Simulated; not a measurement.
# Charge state −1 of H_S in MgSc2S4 (Fd-3m), part 2 of 2

How does the lattice of MgSc2S4 (Fd-3m) respond to H_S at charge −1, and which states lie at the filling edge? The model is a cell of 56 host atoms with 1 S taken out and 1 H put in.

Plane-wave PAW DFT, PBEsol; relaxation and single points of a defect supercell at fixed charge in a uniform background.

So far: Starting point; Geometry, PBEsol.

## Step 3: Single point

Level of this step: plane-wave PAW DFT, PBEsol; single point of a charged defect supercell on the structure relaxed with PBEsol.

The relaxed structure is kept and the sampling changed to a 2×2×2 shifted mesh. This run also reports how far each state near the gap is spread, and the spin density at the nuclei.

The sampling is now a 2×2×2 shifted mesh.

File qm1_M2.point/input.yaml:

```yaml
crystal:
  checkpoint: "../qm1_M2.relax.run"
  host: checkpoint
total_charge: -1
basis:
  ecutwfc: 420
  xc_grid: 2
hamiltonian:
  xc: pbesol
kpoints:
  mp_grid: { grid: [2, 2, 2], shift: [0.5, 0.5, 0.5] }
magnetization:
  spin_polarized: true
  initial_magnetization: 2
  spin_locking: { lock_magnetization: hard }
scf:
  occupations: { method: fermi_dirac, width: 0.01 }
  max_iter: 60
output:
  forces: true
  eigenvalues: true
  charged_corrections:
    epsilon: 6.61
    static_epsilon: 15.67
    defect_position: [0.383083, 0.616917, 0.616917]
  eigenstates: { localisation: true }
  populations: true
  efg: {}
checkpoint:
  read: "../qm1_M2.relax.run"
  write: "../qm1_M2.point.run"
  compress: false
  write_wavefunctions: false
  write_every: 100000
```

On the command line:

```bash
$ dft run input.yaml --threads 4 --pin off --max-ram 7536MiB --backend cpu --events-out ev --progress --plain --runs-dir out
```

Numbers of over 12 decimals in the logs are rounded to 6 here.

Log:

```text
[...]
crystal.checkpoint: the structure is that of <dir>, a `relax` run, at its step 10: its result, under pbesol at a charge of -1 e; 56 atoms read, 0 with a starting moment; crystal.structure_sha256 for this input is
[...]
Crystal: 56 atoms, lattice volume = 1184.527 Å³
Basis set: ecut = 420 eV, 23031 PW (Γ), exchange–correlation on 144×144×144 points (8 copies of the dense FFT grid, shifted against one another)
Bands: 279, of which v1, the nominal top of the filled ones, is band 222 counted from 1 (221 counted from 0)
Symmetry: 1 space group operations
[...]
k-points: 4 of 8 (time reversal used)
[...]
Starting moments: Σ|m| = 2 μB on 56 of 56 sites; this step starts from the density that it was given
[...]
SCF iter   1: F=—  HF=-76616.752604 eV  |F-HF|=—  |Δ(HF+E_count)|=         —  Δρ=8.18e-4 (↑8.18e-4 ↓2.93e-4)  dr2=1.12e-2  dr2_m=1.99e-3  M=2.000 μB ∫|m|=2.131 μB  β_m=0.30  ethr=2.63e-6  ⟨swp⟩=5.0  Hψ=13718  notcnv=0
[...]
spin=Collinear: Kerker preconditioning applied to the charge; magnetization (m = ρ↑ − ρ↓) channel mixes plain (no charge-response kernel on spin).
SCF iter   2: F=—  HF=-76616.753782 eV  |F-HF|=—  |Δ(HF+E_count)|=   1.18e-3  Δρ=6.11e-4 (↑6.11e-4 ↓2.20e-4)  dr2=6.06e-3  dr2_m=1.13e-3  M=2.000 μB ∫|m|=2.131 μB  β_m=0.65  ethr=2.53e-6  ⟨swp⟩=2.0  Hψ=2614  notcnv=0
[...]
SCF iter  10: F=-76616.756812 eV  HF=-76616.756812 eV  |F-HF|=1.52e-8  |Δ(HF+E_count)|=   6.81e-9  Δρ=5.39e-7 (↑5.39e-7 ↓4.06e-7)  dr2=2.98e-8  dr2_m=3.26e-10  M=2.000 μB ∫|m|=2.129 μB  ethr=2.25e-11  ⟨swp⟩=8.0  Hψ=6832  notcnv=0
SCF 1 converged in 10 iterations: F = -76616.756812 eV  dr2 = 2.98e-8
[...]
SCF converged after 10 iterations
Stability checked in part: among states of this total moment the steps that led to this state did not find it unstable. No probe was made; neither looks for a lower state of another moment (fixed_total_moment; see scf.lower_state_search)
Magnetization: 2.0000 μB (223.0000 up, 221.0000 down)
Absolute magnetization: 2.1306 μB (∫|ρ↑−ρ↓|, with the PAW one-centre terms)
[...]
Per-site moments (μB) at R_I (Å): [(0.00700673, 1.003930), (0.0076827, 0.997398), (0.00773365, 0.998422), [... 53 left out ...]
Free energy (F): -76616.756812 eV
[...]
Internal energy: -76616.748756 eV  (E = F + TS)
E sigma→0 (E₀):  -76616.752784 eV
Entropy (-TS):   -0.008056 eV (-0.144 meV/atom)
Fermi energy:    7.698486 (↑ 7.745530, ↓ 6.635943) eV
[...]
--- Forces (eV/Å), atoms counted from 1 ---
  atom   1  Mg    -0.00210019    -0.00500768    -0.00214294
  atom   2  Mg     0.00010687     0.00115249     0.00506150
  [... 3 atoms left out ...]
  atom   6  Mg    -0.01252628    -0.00138809    -0.00422050
  [... 5 atoms left out ...]
  atom  12  Sc    -0.04624872    -0.01519488    -0.00001334
  atom  13  Sc     0.03089442    -0.02582228     0.00255252
  [... 4 atoms left out ...]
  atom  18  Sc     0.03045827    -0.00399954    -0.03309806
  [... 7 atoms left out ...]
  atom  26  H      0.01183087     0.00784977     0.00330575
  [... 2 atoms left out ...]
  atom  29  S      0.01714796    -0.02955454    -0.02138869
  atom  30  S      0.02428677    -0.01656730    -0.02726506
  [... 9 atoms left out ...]
  atom  40  S      0.00488595     0.00228021    -0.02919771
  atom  41  S     -0.05764166     0.02796959     0.02075428
  [... 13 atoms left out ...]
  atom  55  S      0.00812187    -0.02834909    -0.00213072
  [... 1 atom left out ...]
  max |Σ_I F_I| component: 2.11e-5 eV/Å
--- PAW observables at the nuclei: V_zz in 10²¹ V/m², potentials from the cell's mean, atoms counted from 1 ---
  [... 10 lines on atoms farther from the defect left out ...]
  atom   6  Mg V_zz =    -0.201719   η = 0.3624   by run symmetry: allowed
            electrostatic potential = -1099.880356 V   contact ρ = 7763.349984 e/Å³   contact ρ_s (e/Å³): all electrons +0.306972, valence +0.304230
  [... 10 lines on atoms farther from the defect left out ...]
  atom  12  Sc V_zz =    +4.276133   η = 0.0696   by run symmetry: allowed
[...]
atom  13  Sc V_zz =    +4.136356   η = 0.0815   by run symmetry: allowed
[...]
atom  18  Sc V_zz =    +4.144891   η = 0.0833   by run symmetry: allowed
[...]
atom  26  H  V_zz =    +0.229123   η = 0.1613   by run symmetry: allowed
[...]
atom  29  S  V_zz =    +1.739749   η = 0.8105   by run symmetry: allowed
[...]
atom  30  S  V_zz =    +1.744984   η = 0.8233   by run symmetry: allowed
[...]
atom  40  S  V_zz =    +2.305592   η = 0.1752   by run symmetry: allowed
[...]
atom  41  S  V_zz =    +2.303738   η = 0.0993   by run symmetry: allowed
[...]
atom  55  S  V_zz =    +2.304457   η = 0.1792   by run symmetry: allowed
[...]
--- Charged-cell corrections in eV (Makov–Payne, q = -1.000 e, ε = 6.610 of the electrons, 15.670 with the ions) ---
[...]
E_corr1          = +0.292086  (monopole, q²α_M/2εL)
  F Makov-Payne    = n/a  (the rows are of the electrons' constant alone; dft place-levels tells what screens the charge)
[...]
--- Band table (eV; the first three rows and the last of 8) ---
[...]
[... further k-points left out ...]
--- Löwdin populations: 56 sites ---
  site symbol       q [e]    m [muB]
     0     Mg      8.5721     0.0154
     1     Mg      8.5762     0.0172
  [... 3 atoms left out ...]
     5     Mg      8.5980     0.0165
  [... 5 atoms left out ...]
    11     Sc     10.2271     0.1339
    12     Sc     10.2251     0.1443
  [... 4 atoms left out ...]
    17     Sc     10.2249     0.1443
  [... 7 atoms left out ...]
    25      H      1.4842    -0.0018
  [... 2 atoms left out ...]
    28      S      6.7218    -0.0026
    29      S      6.7216    -0.0026
  [... 9 atoms left out ...]
    39      S      6.7185    -0.0019
    40      S      6.7171    -0.0019
  [... 13 atoms left out ...]
    54      S      6.7188    -0.0019
  [... 1 atom left out ...]
  spilling = 0.005203 (of n_electrons = 444.000000)
```

It took 3.5 min on 4 threads of Arm Neoverse V2, shared host; peak memory 6.1 GiB.

Reading the cycles: dr2 is the Hartree energy of the density residual (eV), the measure of convergence; HF is the Harris–Foulkes estimate of the energy, which meets the free energy F at convergence.

Under PBEsol at a 2×2×2 shifted mesh the largest force component on this structure is 0.06 eV/Å.

From eigenstates.tsv, first k-point; energies on the run's zero. The participation number counts the atoms that a state is spread over, of 56; bands count from 0.

```tsv
spin	band	energy (eV)	occupation	participation	largest share on	share
down	215	5.097	1.00	30.1	S38	0.09
down	216	5.251	1.00	34.0	S35	0.05
down	217	5.309	1.00	26.2	S31	0.09
down	218	5.362	1.00	29.9	S29	0.07
down	219	5.599	1.00	32.2	S32	0.06
down	220	5.605	1.00	31.0	S32	0.06
down	221	7.708	0.00	37.9	Sc10	0.04
down	222	7.799	0.00	29.2	Sc13	0.06
down	223	7.828	0.00	29.5	Sc16	0.05
down	224	7.974	0.00	29.0	Sc20	0.07
down	225	8.013	0.00	31.6	Sc21	0.05
up	217	5.299	1.00	26.2	S31	0.09
up	218	5.352	1.00	29.9	S29	0.07
up	219	5.591	1.00	32.2	S32	0.06
up	220	5.597	1.00	30.9	S32	0.06
up	221	7.616	1.00	37.1	Sc10	0.05
up	222	7.708	0.98	27.1	Sc13	0.07
up	223	7.759	0.20	29.1	Sc16	0.06
up	224	7.892	0.00	27.8	Sc20	0.07
up	225	7.932	0.00	31.5	Sc21	0.05
up	226	7.940	0.00	30.6	Sc14	0.05
up	227	8.166	0.00	20.3	Sc18	0.10
```

Löwdin populations of the atoms near the centre, and their excess over far atoms of the same element, which can also hold differences between inequivalent host sites (the log counts sites from 0):

```tsv
atom	distance from the centre (Å)	electrons	excess
H26	0.07	1.484	-
Mg6	2.09	8.598	0.023
Sc13	2.65	10.225	0.011
Sc18	2.65	10.225	0.010
Sc12	2.70	10.227	0.013
S55	3.42	6.719	0.003
S40	3.42	6.718	0.002
S41	3.44	6.717	0.001
```

The largest moments in the atoms' spheres: Sc18 0.08, Sc13 0.08, Sc17 0.07, Sc12 0.07, Sc14 0.07, Sc10 0.07 μB.

Contact couplings A = (2/3) μ0 ge μB gN μN ρs / (2S h), for each element's most abundant magnetic isotope:

```tsv
atom	isotope	distance from the centre (Å)	contact spin density (e/Å³)	A (MHz)
Mg5	25Mg	5.65	0.360	-7.3
Mg8	25Mg	5.64	0.358	-7.3
Mg7	25Mg	5.64	0.358	-7.3
Mg2	25Mg	4.42	0.357	-7.2
Mg4	25Mg	4.42	0.357	-7.2
Mg3	25Mg	4.42	0.357	-7.2
Mg1	25Mg	7.02	0.321	-6.5
Mg6	25Mg	2.09	0.307	-6.2
H26	1H	0.07	-0.00832	-2.8
Sc17	45Sc	5.91	-0.0174	-1.4
```

From the caveats of place-levels on the PBEsol run of this state at a 2×2×2 shifted mesh, each cut to its opening words:

- charge −1 (2 μB): it parts from the run at its places by a charge that spreads by about 4 Å along one vector (1.8 Å or more is wide), by its potential at epsilon 6.61, taken for [...]
- charge −1 (2 μB): its moments are held at its close (magnetization.spin_locking), by a field of 0.047 eV a Bohr magneton, and its energy and levels are of the state that this [...]

## Step 4: Summary of results

```json
{
 "charge": "−1",
 "total moment": "2.00 μB, locked in the input",
 "energy over the lowest state of this charge, uncorrected": "0.06 eV",
 "energy gained in the first finished relaxation of this state as set up": "0.64 eV, from the randomly displaced start",
 "largest displacement from the ideal sites": "0.34 Å",
 "neighbours of H26": "Mg 2.08, Sc 2.62, Sc 2.62, Sc 2.76, S 3.40, S 3.44, S 3.45 Å",
 "move of H26 off its site": "0.07 Å",
 "states at the filling edge": "filled in part"
}
```

At charge −1 the cell relaxes by 0.64 eV from its start (a figure that depends in part on that start) in its first finished relaxation; after the last one (PBEsol) atoms stand up to 0.34 Å from the ideal sites. place-levels (PBEsol) holds charge −1 at 0 μB (lowest) and 2 μB (0.06 eV over the lowest), and puts (0/−1) at 1.46 eV (with band filling) (no change of the lowest state) above the valence top, with a gap of 1.46 eV. Another run of this charge, with another spin or start, lies 0.06 eV lower under PBEsol at a 2×2×2 shifted mesh, a margin that sampling or further relaxation can turn. The energy fell by 0.643 eV from the randomly displaced start; against the sites as typed, Mg6 ends farthest off, by 0.34 Å, once the mean shift is taken out. Under PBEsol at a 2×2×2 shifted mesh, some levels at the filling edge are filled in part, under a smearing of 0.01 eV. Under PBEsol the spin or a carrier reads as spread out; as far as it is, those hyperfine couplings shrink as the cell grows and aren't those of a centre alone. Keep in mind: PBEsol makes the gap too small and tends to spread out bound carriers.

[Logs are printed without paths, hosts, clocks, repeated set-up lines and the standing remarks that a program may print on its own settings, such as how far it seeks lower states.]

[Hosts, paths, dates, database ids (printed as entryN), source tags and the programs' standing remarks are cut or masked in the printed files.]

[A defect's name tells the site on which it was built; relaxed atoms can leave that site.]

[For some hosts the program warned that the k-mesh of the response run may be too coarse for force constants and the static dielectric constant; such warnings are not shown here.]
